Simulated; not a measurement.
## Be3N2 (P6_3/mmc): V_N-V_Be, q = −1

Wanted: the geometry of V_N-V_Be at charge −1 in Be3N2 (P6_3/mmc), and the states that it brings. We take a cell of 120 host atoms with 1 N and 1 Be taken out.

Method: plane-wave PAW DFT, PBEsol and r2SCAN; relaxation and single points of a defect supercell at fixed charge in a uniform background.

This is a report of a sequence of runs, with most program output left out.

## (1) The starting structure

The cell holds 118 atoms: 71 Be and 47 N. Cell: a = 9.829 Å, b = 9.829 Å, c = 9.710 Å, α = 90.0°, β = 90.0°, γ = 120.0°. It derives from Be3N2 (space group P6_3/mmc). Nearest the centre at fractional (0.500, 0.583, 0.539): Be100 at 1.82 Å, Be42 at 1.82 Å, Be94 at 2.20 Å, N54 at 2.20 Å, N111 at 2.20 Å, Be6 at 2.20 Å, Be105 at 2.21 Å, N116 at 2.21 Å. The cell carries charge −1.

Screening for the image-charge correction: ε∞ = (4.54, 4.54, 5.47), ε0 = (11.71, 11.71, 32.82), from a response run on this crystal (DFPT, PBEsol) at that run's own cell.

The cell's shortest repeat is 9.7 Å.

## (2) Relaxing the atoms, PBEsol

Each atom starts 0.05 Å or so off its site in a random direction: a symmetric start keeps its symmetry, and would miss off-centre moves and Jahn–Teller distortions. Forces are taken at one point at (¼, ¼, ¼). The cell holds 1 electron more than the neutral one, with a uniform background that keeps it neutral on the whole.

Contents of qm1.relax/input.yaml:

```yaml
crystal:
  lattice:
    - [8.51188336, 4.91433815, 0.0]
    - [-8.51188336, 4.91433815, 0.0]
    - [0.0, 0.0, 9.71005664]
  atoms:
    - { symbol: Be, position: [0.0, 0.33333333, 0.07824696] }
    - { symbol: Be, position: [0.16666667, 0.16666667, 0.07824696] }
    - { symbol: Be, position: [0.33333333, 0.0, 0.07824696] }
    - { symbol: Be, position: [0.0, 0.16666667, 0.57824696] }
    - { symbol: Be, position: [0.16666667, 0.0, 0.57824696] }
    - { symbol: Be, position: [0.33333333, 0.33333333, 0.57824696] }
    - { symbol: Be, position: [0.0, 0.16666667, 0.92175304] }
    - { symbol: Be, position: [0.16666667, 0.0, 0.92175304] }
    - { symbol: Be, position: [0.33333333, 0.33333333, 0.92175304] }
    - { symbol: Be, position: [0.0, 0.33333333, 0.42175304] }
    - { symbol: Be, position: [0.16666667, 0.16666667, 0.42175304] }
    - { symbol: Be, position: [0.33333333, 0.0, 0.42175304] }
    - { symbol: Be, position: [0.0, 0.0, 0.25] }
    - { symbol: Be, position: [0.16666667, 0.33333333, 0.25] }
    - { symbol: Be, position: [0.33333333, 0.16666667, 0.25] }
    - { symbol: Be, position: [0.0, 0.0, 0.75] }
    - { symbol: Be, position: [0.16666667, 0.33333333, 0.75] }
    - { symbol: Be, position: [0.33333333, 0.16666667, 0.75] }
    - { symbol: "N", position: [0.0, 0.0, 0.0] }
    - { symbol: "N", position: [0.16666667, 0.33333333, 0.0] }
    - { symbol: "N", position: [0.33333333, 0.16666667, 0.0] }
    - { symbol: "N", position: [0.0, 0.0, 0.5] }
    - { symbol: "N", position: [0.16666667, 0.33333333, 0.5] }
    - { symbol: "N", position: [0.33333333, 0.16666667, 0.5] }
    - { symbol: "N", position: [0.0, 0.33333333, 0.25] }
    - { symbol: "N", position: [0.16666667, 0.16666667, 0.25] }
    - { symbol: "N", position: [0.33333333, 0.0, 0.25] }
    - { symbol: "N", position: [0.0, 0.16666667, 0.75] }
    - { symbol: "N", position: [0.16666667, 0.0, 0.75] }
    - { symbol: "N", position: [0.33333333, 0.33333333, 0.75] }
    - { symbol: Be, position: [0.0, 0.83333333, 0.07824696] }
    - { symbol: Be, position: [0.16666667, 0.66666667, 0.07824696] }
    - { symbol: Be, position: [0.33333333, 0.5, 0.07824696] }
    - { symbol: Be, position: [0.0, 0.66666667, 0.57824696] }
    - { symbol: Be, position: [0.16666667, 0.5, 0.57824696] }
    - { symbol: Be, position: [0.33333333, 0.83333333, 0.57824696] }
    - { symbol: Be, position: [0.0, 0.66666667, 0.92175304] }
    - { symbol: Be, position: [0.16666667, 0.5, 0.92175304] }
    - { symbol: Be, position: [0.33333333, 0.83333333, 0.92175304] }
    - { symbol: Be, position: [0.0, 0.83333333, 0.42175304] }
    - { symbol: Be, position: [0.16666667, 0.66666667, 0.42175304] }
    - { symbol: Be, position: [0.33333333, 0.5, 0.42175304] }
    - { symbol: Be, position: [0.0, 0.5, 0.25] }
    - { symbol: Be, position: [0.16666667, 0.83333333, 0.25] }
    - { symbol: Be, position: [0.33333333, 0.66666667, 0.25] }
    - { symbol: Be, position: [0.0, 0.5, 0.75] }
    - { symbol: Be, position: [0.16666667, 0.83333333, 0.75] }
    - { symbol: Be, position: [0.33333333, 0.66666667, 0.75] }
    - { symbol: "N", position: [0.0, 0.5, 0.0] }
    - { symbol: "N", position: [0.16666667, 0.83333333, 0.0] }
    - { symbol: "N", position: [0.33333333, 0.66666667, 0.0] }
    - { symbol: "N", position: [0.0, 0.5, 0.5] }
    - { symbol: "N", position: [0.16666667, 0.83333333, 0.5] }
    - { symbol: "N", position: [0.33333333, 0.66666667, 0.5] }
    - { symbol: "N", position: [0.0, 0.83333333, 0.25] }
    - { symbol: "N", position: [0.16666667, 0.66666667, 0.25] }
    - { symbol: "N", position: [0.33333333, 0.5, 0.25] }
    - { symbol: "N", position: [0.0, 0.66666667, 0.75] }
    - { symbol: "N", position: [0.16666667, 0.5, 0.75] }
    - { symbol: "N", position: [0.33333333, 0.83333333, 0.75] }
    - { symbol: Be, position: [0.5, 0.33333333, 0.07824696] }
    - { symbol: Be, position: [0.66666667, 0.16666667, 0.07824696] }
    - { symbol: Be, position: [0.83333333, 0.0, 0.07824696] }
    - { symbol: Be, position: [0.5, 0.16666667, 0.57824696] }
    - { symbol: Be, position: [0.66666667, 0.0, 0.57824696] }
    - { symbol: Be, position: [0.83333333, 0.33333333, 0.57824696] }
    - { symbol: Be, position: [0.5, 0.16666667, 0.92175304] }
    - { symbol: Be, position: [0.66666667, 0.0, 0.92175304] }
    - { symbol: Be, position: [0.83333333, 0.33333333, 0.92175304] }
    - { symbol: Be, position: [0.5, 0.33333333, 0.42175304] }
    - { symbol: Be, position: [0.66666667, 0.16666667, 0.42175304] }
    - { symbol: Be, position: [0.83333333, 0.0, 0.42175304] }
    - { symbol: Be, position: [0.5, 0.0, 0.25] }
    - { symbol: Be, position: [0.66666667, 0.33333333, 0.25] }
    - { symbol: Be, position: [0.83333333, 0.16666667, 0.25] }
    - { symbol: Be, position: [0.5, 0.0, 0.75] }
    - { symbol: Be, position: [0.66666667, 0.33333333, 0.75] }
    - { symbol: Be, position: [0.83333333, 0.16666667, 0.75] }
    - { symbol: "N", position: [0.5, 0.0, 0.0] }
    - { symbol: "N", position: [0.66666667, 0.33333333, 0.0] }
    - { symbol: "N", position: [0.83333333, 0.16666667, 0.0] }
    - { symbol: "N", position: [0.5, 0.0, 0.5] }
    - { symbol: "N", position: [0.66666667, 0.33333333, 0.5] }
    - { symbol: "N", position: [0.83333333, 0.16666667, 0.5] }
    - { symbol: "N", position: [0.5, 0.33333333, 0.25] }
    - { symbol: "N", position: [0.66666667, 0.16666667, 0.25] }
    - { symbol: "N", position: [0.83333333, 0.0, 0.25] }
    - { symbol: "N", position: [0.5, 0.16666667, 0.75] }
    - { symbol: "N", position: [0.66666667, 0.0, 0.75] }
    - { symbol: "N", position: [0.83333333, 0.33333333, 0.75] }
    - { symbol: Be, position: [0.5, 0.83333333, 0.07824696] }
    - { symbol: Be, position: [0.66666667, 0.66666667, 0.07824696] }
    - { symbol: Be, position: [0.83333333, 0.5, 0.07824696] }
    - { symbol: Be, position: [0.66666667, 0.5, 0.57824696] }
    - { symbol: Be, position: [0.83333333, 0.83333333, 0.57824696] }
    - { symbol: Be, position: [0.5, 0.66666667, 0.92175304] }
    - { symbol: Be, position: [0.66666667, 0.5, 0.92175304] }
    - { symbol: Be, position: [0.83333333, 0.83333333, 0.92175304] }
    - { symbol: Be, position: [0.5, 0.83333333, 0.42175304] }
    - { symbol: Be, position: [0.66666667, 0.66666667, 0.42175304] }
    - { symbol: Be, position: [0.83333333, 0.5, 0.42175304] }
    - { symbol: Be, position: [0.5, 0.5, 0.25] }
    - { symbol: Be, position: [0.66666667, 0.83333333, 0.25] }
    - { symbol: Be, position: [0.83333333, 0.66666667, 0.25] }
    - { symbol: Be, position: [0.5, 0.5, 0.75] }
    - { symbol: Be, position: [0.66666667, 0.83333333, 0.75] }
    - { symbol: Be, position: [0.83333333, 0.66666667, 0.75] }
    - { symbol: "N", position: [0.5, 0.5, 0.0] }
    - { symbol: "N", position: [0.66666667, 0.83333333, 0.0] }
    - { symbol: "N", position: [0.83333333, 0.66666667, 0.0] }
    - { symbol: "N", position: [0.66666667, 0.83333333, 0.5] }
    - { symbol: "N", position: [0.83333333, 0.66666667, 0.5] }
    - { symbol: "N", position: [0.5, 0.83333333, 0.25] }
    - { symbol: "N", position: [0.66666667, 0.66666667, 0.25] }
    - { symbol: "N", position: [0.83333333, 0.5, 0.25] }
    - { symbol: "N", position: [0.5, 0.66666667, 0.75] }
    - { symbol: "N", position: [0.66666667, 0.5, 0.75] }
    - { symbol: "N", position: [0.83333333, 0.83333333, 0.75] }
  host:
    repeats: [2, 2, 1]
    atoms:
      - { symbol: Be, position: [0.0, 0.66666667, 0.07824696] }
      - { symbol: Be, position: [0.33333333, 0.33333333, 0.07824696] }
      # ... 28 more atoms of the perfect host
total_charge: -1
basis:
  ecutwfc: 420
  xc_grid: 2
hamiltonian:
  xc: pbesol
kpoints:
  mp_grid: { grid: [1, 1, 1], shift: [0.25, 0.25, 0.25] }
scf:
  occupations: { method: fixed }
  max_iter: 80
output:
  forces: true
  charged_corrections:
    epsilon: [4.54, 4.54, 5.47]
    static_epsilon: [11.71, 11.71, 32.82]
    defect_position: [0.5, 0.583333, 0.539123]
relax:
  f_tol: 0.02
  max_steps: 80
  random_displacement: { amplitude: 0.05, seed: 5615 }
checkpoint:
  write: "../qm1.relax.run"
  compress: false
  write_wavefunctions: true
  write_every: 100000
```

Command:

```
> dft run input.yaml --threads 4 --pin off --max-ram 7536MiB --backend cpu --events-out ev --progress --plain --runs-dir out
```

Run time: 72 s. Hardware: 4 threads of Arm Neoverse V1, shared host; peak memory 1.7 GiB; 4.6 min of CPU time.

The steps of the relaxation:

```tsv
step	energy less that of the first step (eV)	largest force component (eV/Å)
1	0.0000	2.2140
2	-2.6685	1.2167
3	-3.8426	0.2462
4	-3.9094	0.1134
5	-3.9184	0.0288
6	-3.9190	0.0142
```

The atoms that moved most (Å, from the sites as typed, ahead of the random displacement):

```tsv
atom	dx	dy	dz	length
Be48	0.084	0.044	-0.256	0.273
Be106	0.004	-0.095	-0.255	0.272
Be99	0.176	-0.102	0.096	0.225
Be73	0.025	-0.015	0.214	0.215
Be102	0.005	-0.003	0.149	0.149
Be42	-0.139	0.009	0.043	0.146
Be105	-0.061	0.035	-0.127	0.145
Be100	-0.076	0.115	0.044	0.145
```

The largest force component ends at 0.0142 eV/Å, within the tolerance of 0.02 eV/Å. The energy fell by 3.92 eV, counted from the randomly displaced start.

Neighbours of the ideal centre at the end:

```tsv
atom	distance (Å)
Be42	1.846
Be100	1.847
Be105	2.060
Be6	2.284
Be94	2.286
N116	2.289
N54	2.294
N111	2.299
```

## (3) Single point

The relaxed structure is kept and the sampling changed to a 2×2×2 shifted mesh. This run also reports how far each state near the gap is spread.

The sampling is now a 2×2×2 shifted mesh.

Contents of qm1.point/input.yaml:

```yaml
crystal:
  checkpoint: "../qm1.relax.run"
  host: checkpoint
total_charge: -1
basis:
  ecutwfc: 420
  xc_grid: 2
hamiltonian:
  xc: pbesol
kpoints:
  mp_grid: { grid: [2, 2, 2], shift: [0.5, 0.5, 0.5] }
scf:
  occupations: { method: fermi_dirac, width: 0.01 }
  max_iter: 80
output:
  forces: true
  eigenvalues: true
  charged_corrections:
    epsilon: [4.54, 4.54, 5.47]
    static_epsilon: [11.71, 11.71, 32.82]
    defect_position: [0.5, 0.583333, 0.539123]
  eigenstates: { localisation: true }
  populations: true
  band_densities: [{ bands: [v1, v1] }, { bands: [c1, c1] }]
  write_density: true
  write_potential: true
  volumetric_format: npy
checkpoint:
  read: "../qm1.relax.run"
  write: "../qm1.point.run"
  compress: false
  write_wavefunctions: false
  write_every: 100000
```

Run time: 1.9 min. Hardware: 4 threads; peak memory 4.6 GiB.

Under PBEsol at a 2×2×2 shifted mesh the largest force component on this structure is 0.10 eV/Å, so it isn't at rest in these settings.

From eigenstates.tsv, first k-point; energies on the run's zero. The participation number counts the atoms that a state is spread over, of 118; bands count from 0.

```tsv
spin	band	energy (eV)	occupation	participation	largest share on	share
both	183	7.129	2.00	53.9	N113	0.05
both	184	7.204	2.00	40.1	N116	0.11
both	185	7.318	2.00	14.7	N116	0.21
both	186	7.391	2.00	11.8	N116	0.26
both	187	7.548	2.00	23.8	N116	0.15
both	188	8.250	2.00	19.4	Be70	0.11
both	189	11.647	0.00	25.8	Be94	0.10
both	190	11.735	0.00	22.7	Be100	0.10
both	191	12.048	0.00	90.9	Be107	0.02
both	192	12.122	0.00	94.1	Be77	0.02
both	193	12.272	0.00	63.2	Be42	0.05
```

Under PBEsol at the first k-point of a 2×2×2 shifted mesh, the highest filled state is spread over 19 of 118 atoms, and the lowest empty one, 3.40 eV above it, is spread over 26 of 118 atoms.

Löwdin populations of the atoms near the centre, and their excess over far atoms of the same element, which can also hold differences between inequivalent host sites (the log counts sites from 0):

```tsv
atom	distance from the centre (Å)	electrons	excess
Be42	1.85	0.626	0.104
Be100	1.85	0.626	0.105
Be105	2.06	0.547	0.025
Be6	2.28	0.639	0.117
Be94	2.29	0.638	0.117
N116	2.29	6.902	0.073
N54	2.29	6.810	-0.019
N111	2.30	6.810	-0.019
```

Smooth density of the highest filled band in the ab plane at fractional z = 0.539, through the centre, with atoms of Be and N within 0.45 Å of it.

Ten steps, logarithmic in the rise over the least value, from '0' (0.01 × 1e-2 Å⁻³) to '9' (9.84 × 1e-2 Å⁻³), each cell a mean:
```
3100011110002221000122210134
1001222211001100000244210122
0013454321000001111343100000
0024444310000112345220000000
1024432110002223455310110022
2134321121123322233101211343
2122212332443200011002434654
1111013444641013444204646654
0000023325411355666415634431
0000011112135677887524520100
2210000001467788998524420001
3320001103678999998445421001
3210022115789999996354310002
1000034226899999863553100001
0011156337999998536642210000
1245366326888764367555420000
2456445433555421455765311110
3555134554431122225653123310
3442134567753222024431345311
2210123456532210012213544421
0000111356410000000124434321
0000003576410011000123222210
2100024554200122100111111001
3110024432101332100011110023
```
Columns run along a (9.8 Å), rows up along b (9.8 Å). Atoms in or near the plane, at fractional coordinates: Be at (0.00, 0.17), Be at (0.16, 0.00), Be at (0.33, 0.32), N at (0.00, 0.00), N at (0.17, 0.33), N at (0.33, 0.17), Be at (0.00, 0.67), Be at (0.16, 0.50), Be at (0.33, 0.83), N at (0.00, 0.50), N at (0.16, 0.83), N at (0.32, 0.66), Be at (0.50, 0.16), Be at (0.67, 0.00) and more.

Smooth density of the lowest empty band in the ab plane at fractional z = 0.539, through the centre, with atoms of Be and N within 0.45 Å of it.

Values in Å⁻³, 13 rows by 16 columns, each cell a mean:
```
0.002 0.001 0.001 0.002 0.003 0.003 0.001 0.003 0.002 0.001 0.001 0.002 0.004 0.002 0.001 0.003
0.003 0.002 0.011 0.006 0.002 0.002 0.001 0.002 0.003 0.004 0.006 0.004 0.001 0.001 0.001 0.002
0.005 0.004 0.010 0.002 0.001 0.001 0.002 0.002 0.002 0.004 0.009 0.002 0.000 0.001 0.002 0.006
0.004 0.001 0.003 0.003 0.002 0.003 0.003 0.001 0.001 0.002 0.004 0.003 0.001 0.004 0.006 0.008
0.001 0.002 0.003 0.003 0.002 0.004 0.001 0.001 0.003 0.012 0.021 0.009 0.011 0.019 0.004 0.002
0.001 0.001 0.001 0.001 0.001 0.003 0.005 0.002 0.004 0.022 0.035 0.009 0.006 0.007 0.002 0.001
0.004 0.001 0.001 0.001 0.003 0.014 0.022 0.012 0.009 0.028 0.025 0.004 0.004 0.003 0.001 0.004
0.002 0.001 0.001 0.005 0.004 0.035 0.056 0.033 0.019 0.015 0.003 0.002 0.001 0.001 0.001 0.002
0.005 0.005 0.008 0.014 0.004 0.028 0.042 0.024 0.012 0.004 0.005 0.005 0.003 0.002 0.001 0.002
0.009 0.006 0.006 0.007 0.005 0.003 0.005 0.004 0.002 0.002 0.002 0.004 0.003 0.002 0.002 0.003
0.003 0.002 0.004 0.005 0.004 0.008 0.006 0.001 0.001 0.002 0.003 0.003 0.002 0.013 0.007 0.002
0.000 0.001 0.002 0.002 0.006 0.005 0.001 0.001 0.001 0.001 0.002 0.002 0.002 0.006 0.002 0.001
0.002 0.001 0.001 0.006 0.008 0.005 0.001 0.002 0.004 0.001 0.001 0.002 0.002 0.003 0.002 0.002
```
Columns run along a (9.8 Å), rows up along b (9.8 Å). Atoms in or near the plane, at fractional coordinates: Be at (0.00, 0.17), Be at (0.16, 0.00), Be at (0.33, 0.32), N at (0.00, 0.00), N at (0.17, 0.33), N at (0.33, 0.17), Be at (0.00, 0.67), Be at (0.16, 0.50), Be at (0.33, 0.83), N at (0.00, 0.50), N at (0.16, 0.83), N at (0.32, 0.66), Be at (0.50, 0.16), Be at (0.67, 0.00) and more.

(Continued in part 2 of 2.)

[Logs are printed without paths, hosts, clocks, repeated set-up lines and the standing remarks that a program may print on its own settings, such as how far it seeks lower states.]

[Hosts, paths, dates, database ids (printed as entryN), source tags and the programs' standing remarks are cut or masked in the printed files.]

[A defect's name tells the site on which it was built; relaxed atoms can leave that site.]

[For some hosts the program warned that the k-mesh of the response run may be too coarse for force constants and the static dielectric constant; such warnings are not shown here.]
